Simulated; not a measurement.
# Quasiparticle gap of NbS2Cl2 (layers cut from the bulk crystal)

Wanted: the fundamental gap of NbS2Cl2 (layers cut from the bulk crystal) with a many-body correction, and what it costs.

Program: an electronic-structure code. Level of theory: PBE, then G0W0 on it, plane waves, PAW. Results are calculated unless marked as measured.

Report form: the programs' logs are mostly left out.

### 1. The starting structure

The cell holds 10 atoms: 4 S, 4 Cl and 2 Nb. Its edges and angles: a = 6.356 Å, b = 6.238 Å, c = 31.300 Å, α = 90.0°, β = 90.0°, γ = 119.4°. It derives from NbS2Cl2. Vacuum lies along c.

The structure was relaxed with PBE-D3(BJ). The runs that relaxed it are not among those shown. The Coulomb interaction is cut off across the vacuum.

### 2. The PBE band structure

Levels along a band path, at the cheap level, show where the edges lie and whether the meshes to come will hold them.

This step: DFT, PBE, plane waves, PAW; PAW set soft_1.

Input file input.yaml:

```yaml
crystal:
  lattice:
    - [6.3563652822, 0.0184307147, 0.0]
    - [-3.0768572646, 5.4266171689, 0.0]
    - [0.0, 0.0, 31.3]
  atoms:
    - { symbol: S, position: [1.0, 0.1511311842, 0.4349992932] }
    - { symbol: Cl, position: [0.4135834069, 0.0202418744, 0.453724526] }
    - { symbol: Cl, position: [0.5864165931, 0.6066584675, 0.453724526] }
    - { symbol: S, position: [1.0, 0.4166964946, 0.4720881732] }
    - { symbol: Nb, position: [0.7406669495, 0.9941661357, 0.5] }
    - { symbol: Nb, position: [0.2593330505, 0.2534991863, 0.5] }
    - { symbol: S, position: [1.0, 0.8309688274, 0.5279118268] }
    - { symbol: Cl, position: [0.4135834069, 0.6410068545, 0.546275474] }
    - { symbol: Cl, position: [0.5864165931, 0.2274234476, 0.546275474] }
    - { symbol: S, position: [1.0, 0.0965341378, 0.5650007068] }
  periodic: [true, true, false]
kpoints:
  mp_grid: { grid: [3, 3, 1] }
  band_path:
    path:
      - [0, 0, 0]
      - [0.5, 0, 0]
      - [0.3333333333333, 0.3333333333333, 0]
      - [0, 0, 0]
    npoints: 10
hamiltonian:
  xc: pbe
  pseudopotentials: { kind: paw, paw: { folder: soft_1 } }
scf:
  occupations: { method: fermi_dirac, width: 0.02 }
  n_extra_bands: 7
output:
  eigenvalues: true
  write_density: true
  write_potential: true
  elf: true
  volumetric_format: npy
```

Launch:

```console
dft run input.yaml --threads 4 --pin off --max-ram 17510MiB --backend cpu --events-out ev --progress --plain --runs-dir out
```

The job ended after 18 s (4 threads of Arm Neoverse V1, shared host; peak memory 1.7 GiB; 70 s of CPU time).

This step gave:

```
filled bands                    : 39
gap                             : 1.638 eV
valence top at                  : k = (0.400, 0.000, 0.000)
conduction bottom at            : M
least direct gap                : 1.639 eV
cell height                     : 31.30 Å
thickness between outer atoms   : 4.069 Å
ionisation potential (top face) : 5.640 eV
electron affinity (top face)    : 4.003 eV
```

The gap is indirect, with the least direct gap 0.002 eV higher.

The electronic bands at the labelled points (eV, zero at the top of the highest nominally filled band):

```
  point  band 36  band 37  band 38  band 39  band 40  band 41  band 42  band 43
      Γ    -1.52    -1.50    -1.00    -0.13     1.83     2.35     2.58     2.91
halfway    -1.52    -1.47    -1.00    -0.02     1.76     2.32     2.37     2.77
      M    -1.60    -1.39    -1.06     0.00     1.64     2.29     2.48     2.65
halfway    -1.52    -1.45    -0.98     0.00     1.77     2.18     2.41     2.65
      K    -1.55    -1.41    -0.85    -0.02     2.11     2.15     2.24     2.60
halfway    -1.60    -1.26    -0.97    -0.03     1.81     2.28     2.41     2.63
      Γ    -1.52    -1.50    -1.00    -0.13     1.83     2.35     2.58     2.91
```

Valence density in the ca plane at fractional y = 0.020, with atoms of Cl and Nb within 0.2 Å of it. It is the smooth field of the valence electrons, not physical close to the nuclei.

Ten steps, logarithmic in the rise over the least value, from '0' (0.0 e/Å³) to '9' (5.0 e/Å³), each cell a mean:
```
00000000000000000024566544444456666531000000
00000000000000000024566544666556666421000000
00000000000000000013455556898655554310000000
00000000000000000012334458999854433110000000
00000000000000000001122347999743221000000000
00000000000000000000112246898632210000000000
00000000000000000000123444565433221000000000
00000000000000000001246665433344321000000000
00000000000000000001467776422344421000000000
00000000000000000002477677422233321000000000
00000000000000000002467776422222211000000000
00000000000000000001356765422222110000000000
00000000000000000000134544333332110000000000
00000000000000000000122333344443321100000000
00000000000000000001122222345555443210000000
00000000000000000012344333345556665320000000
00000000000000000013455443344556666531000000
```
Columns run along c (16.0 Å, from fractional 0.19 to 0.70 of the cell), rows up along a (6.4 Å). Atoms in or near the plane, at fractional coordinates: Cl at (0.45, 0.41), Nb at (0.50, 0.74).

ELF in the ca plane at fractional y = 0.020, with atoms of Cl and Nb within 0.2 Å of it. It is the smooth field of the valence electrons, not physical close to the nuclei.

Ten even steps from '0' (0.00) to '9' (0.92), each cell a mean:
```
00000001368998885333236635999741000000000000
00000001368999984244226888998631000000000000
00000001257899973577535899987420000000000000
00000000124677643764753577653100000000000000
00000000001122213765751222110000000000000000
00000000000000111477631110000000000000000000
00000000000024554233223331000000000000000000
00000000001468899621146664210000000000000000
00000000013789878841147776410000000000000000
00000000014799537851136775310000000000000000
00000000014799758851013443100000000000000000
00000000002578889731111000000000000000000000
00000000000135676412332100000000000000000000
00000000000001222113564322221000000000000000
00000000001222211024665556654210000000000000
00000000124666652124556778887521000000000000
00000001257888875234446656998631000000000000
```
Columns run along c (16.0 Å, from fractional 0.28 to 0.79 of the cell), rows up along a (6.4 Å). Atoms in or near the plane, at fractional coordinates: Cl at (0.45, 0.41), Nb at (0.50, 0.74).

### 3. G0W0 on the 3×3×1 mesh

G0W0 replaces the xc potential by the self-energy, built once from these orbitals. Only a window of levels is corrected, while the sums run over the empty bands that the input names. This step takes PAW set soft_1 files.

This step: G0W0 on PBE, plane waves, PAW; PAW set soft_1.

input.yaml, the sections that differ from step 2:

```yaml
kpoints:
  mp_grid: { grid: [3, 3, 1] }
scf:
  occupations: { method: fixed }
  convergence: { dr2_threshold: 1.0e-10 }
gw:
  n_empty_bands: 868
  ecut_chi: 50.0
  qp_bands: [v3, c3]
  qp_kpoints: band_edges
  screening: { model: contour_deformation }
# crystal, hamiltonian: as in step 2
# output: removed
```

Wall time 9.1 min (4 threads); peak memory 13 GiB; 36 min of CPU time.

This step gave:

| Quantity | Value |
| --- | --- |
| bands summed | 907 |
| plane waves in the screening matrix | 901 |
| q-points in the mesh | 9 |
| G0W0 gap on the mesh | 3.334 eV |
| k of the valence top | 0.3333, 0, 0 |
| k of the conduction bottom | 0.3333, 0, 0 |
| starting gap on the mesh | 1.703 eV |
| Z at the valence top | 0.7570 |
| Z at the conduction bottom | 0.7615 |
| least direct G0W0 gap on the computed points | 3.334 eV |

The gap on the mesh goes from 1.70 eV to 3.33 eV, a correction of +1.63 eV. Between the two edge states, bare exchange in place of the xc potential would open the gap by 6.53 eV, and correlation takes back 4.90 eV. The start differs from the 1.64 eV found before because this mesh misses an edge.

Limits: finite bands, cutoff and mesh; coarse mesh for a sheet; no spin-orbit coupling. v1 is the top filled band, c1 the lowest empty one. Levels before and after the correction, in eV, zero at the valence-band top of each column:

```
           conduction bottom  valence top
Kohn-Sham               1.70         0.00
     G0W0               3.33         0.00
```

```
                    level  occupation  energy (eV)
Kohn-Sham  (0.333 0 0) v3           2       -1.447
Kohn-Sham  (0.333 0 0) v2           2       -1.022
Kohn-Sham  (0.333 0 0) v1           2        0.000
Kohn-Sham  (0.333 0 0) c1           0        1.703
Kohn-Sham  (0.333 0 0) c2           0        2.327
Kohn-Sham  (0.333 0 0) c3           0        2.382
     G0W0  (0.333 0 0) v3           2       -1.780
     G0W0  (0.333 0 0) v2           2       -1.274
     G0W0  (0.333 0 0) v1           2        0.000
     G0W0  (0.333 0 0) c1           0        3.334
     G0W0  (0.333 0 0) c2           0        4.028
     G0W0  (0.333 0 0) c3           0        4.062
```

The parts of the quasiparticle energy at the two band edges (eV; QP = start + Σx + Σc − Vxc):

```
 run               edge  start      Σx     Σc     Vxc     Z     QP
G0W0        valence top  -5.64  -18.83   1.10  -17.40  0.76  -5.97
G0W0  conduction bottom  -3.94  -11.08  -3.81  -16.19  0.76  -2.64
```

The mesh misses an edge: the PBE gap is 1.70 eV on it and 1.64 eV over path and its own mesh together. Taking the shift of +1.63 eV as rigid gives 3.27 eV for the zone.

### 4. What spin-orbit coupling does to the gap

Spin-orbit coupling can split or shift the edges; a non-collinear run measures by how much.

This step: DFT, PBE with spin-orbit coupling, plane waves, PAW; PAW set soft_1.

input.yaml, as its differences from that of step 3:

```diff
@@ -19,13 +19,23 @@
   mp_grid: { grid: [3, 3, 1] }
+  band_path:
+    path:
+      - [0.0, 0.0, 0.0]
+      - [0.5, 0.0, 0.0]
+      - [0.3333333333, 0.3333333333, 0.0]
+      - [0.4, 0.0, 0.0]
+    npoints: 1
 hamiltonian:
   xc: pbe
-  pseudopotentials: { kind: paw, paw: { folder: soft_1 } }
+  pseudopotentials: { kind: paw_fr, paw: { folder: soft_1 } }
 scf:
   occupations: { method: fixed }
-  convergence: { dr2_threshold: 1.0e-10 }
-gw:
-  n_empty_bands: 868
-  ecut_chi: 50.0
-  qp_bands: [v3, c3]
-  qp_kpoints: band_edges
-  screening: { model: contour_deformation }
+  n_extra_bands: 14
+magnetization:
+  noncollinear: true
+  spin_orbit: true
+output:
+  eigenvalues: true
+  write_density: true
+  write_potential: true
+  elf: true
+  volumetric_format: npy
```

Run time: 83 s. Hardware: 4 threads; peak memory 4.5 GiB; 5.4 min of CPU time.

This step gave:

| Property | Result |
| --- | --- |
| gap | 1.635 eV |
| valence top at | k = (0.400, 0.000, 0.000) |
| conduction bottom at | M |
| least direct gap | 1.637 eV |
| cell height | 31.30 Å |
| thickness between outer atoms | 4.069 Å |
| ionisation potential (top face) | 5.639 eV |
| electron affinity (top face) | 4.004 eV |

The gap is that of PBE.

With spin-orbit coupling the PBE gap goes from 1.638 eV to 1.635 eV, a change of −0.002 eV, read at the same corners and edge points and on the mesh. Added to the G0W0 gap, 3.269 eV (3.334 eV on the mesh, less 0.065 eV for edges off it), it gives 3.267 eV.

### 5. Outcome

```yaml
pbe_gap: 1.64 eV, indirect (only 2 meV under the direct gap)
g0w0_gap_on_the_mesh: 3.33 eV, from k = (0.333, 0.000, 0.000) to k = (0.333, 0.000, 0.000)
g0w0_gap_over_the_zone_rigid_shift: 3.27 eV
with_the_spin_orbit_change: 3.27 eV
gw_settings: 3×3×1 mesh, 868 empty bands, screening to 50 eV, PAW set soft_1 files
known_limits: not at the basis limit; coarse mesh for a sheet
```

What this shows: The correction moves the gap on the mesh from 1.70 eV to 3.33 eV (+1.63 eV): the valence edge shifts by −0.33 eV and the conduction edge by +1.30 eV on the run's own scale; in a sheet such absolute shifts are far from their band limit. Z is 0.76 and 0.76 at the edges, as usual for well-defined quasiparticles. The GW step took 9.1 min, about 30 times the 18 s of the PBE step. The run is at finite bands, cutoff and mesh; with a second rung (402 bands and 28 eV gave 3.28 eV, 907 bands and 50 eV 3.33 eV), a line in one over the bands estimates the limit at 3.38 eV on this mesh. The mesh in the plane is coarse for a sheet; gap and any exciton binding can still move on denser ones.

[Paths, hosts, dates, memory and timing lines, banners, echoed tables and standing remarks are left out of the program output.]

[Logs are printed without paths, hosts, clocks, repeated set-up lines and the standing remarks that a program may print on its own settings, such as how far it seeks lower states.]

[Runs of the session that timed out or met a known fault of the program may be left out.]

[Cells called generated may have been cut or substituted from an entry of the Crystallography Open Database or the Materials Project.]

[Hosts, paths, dates, database ids (printed as entryN), source tags and the programs' standing remarks are cut or masked in the printed files.]
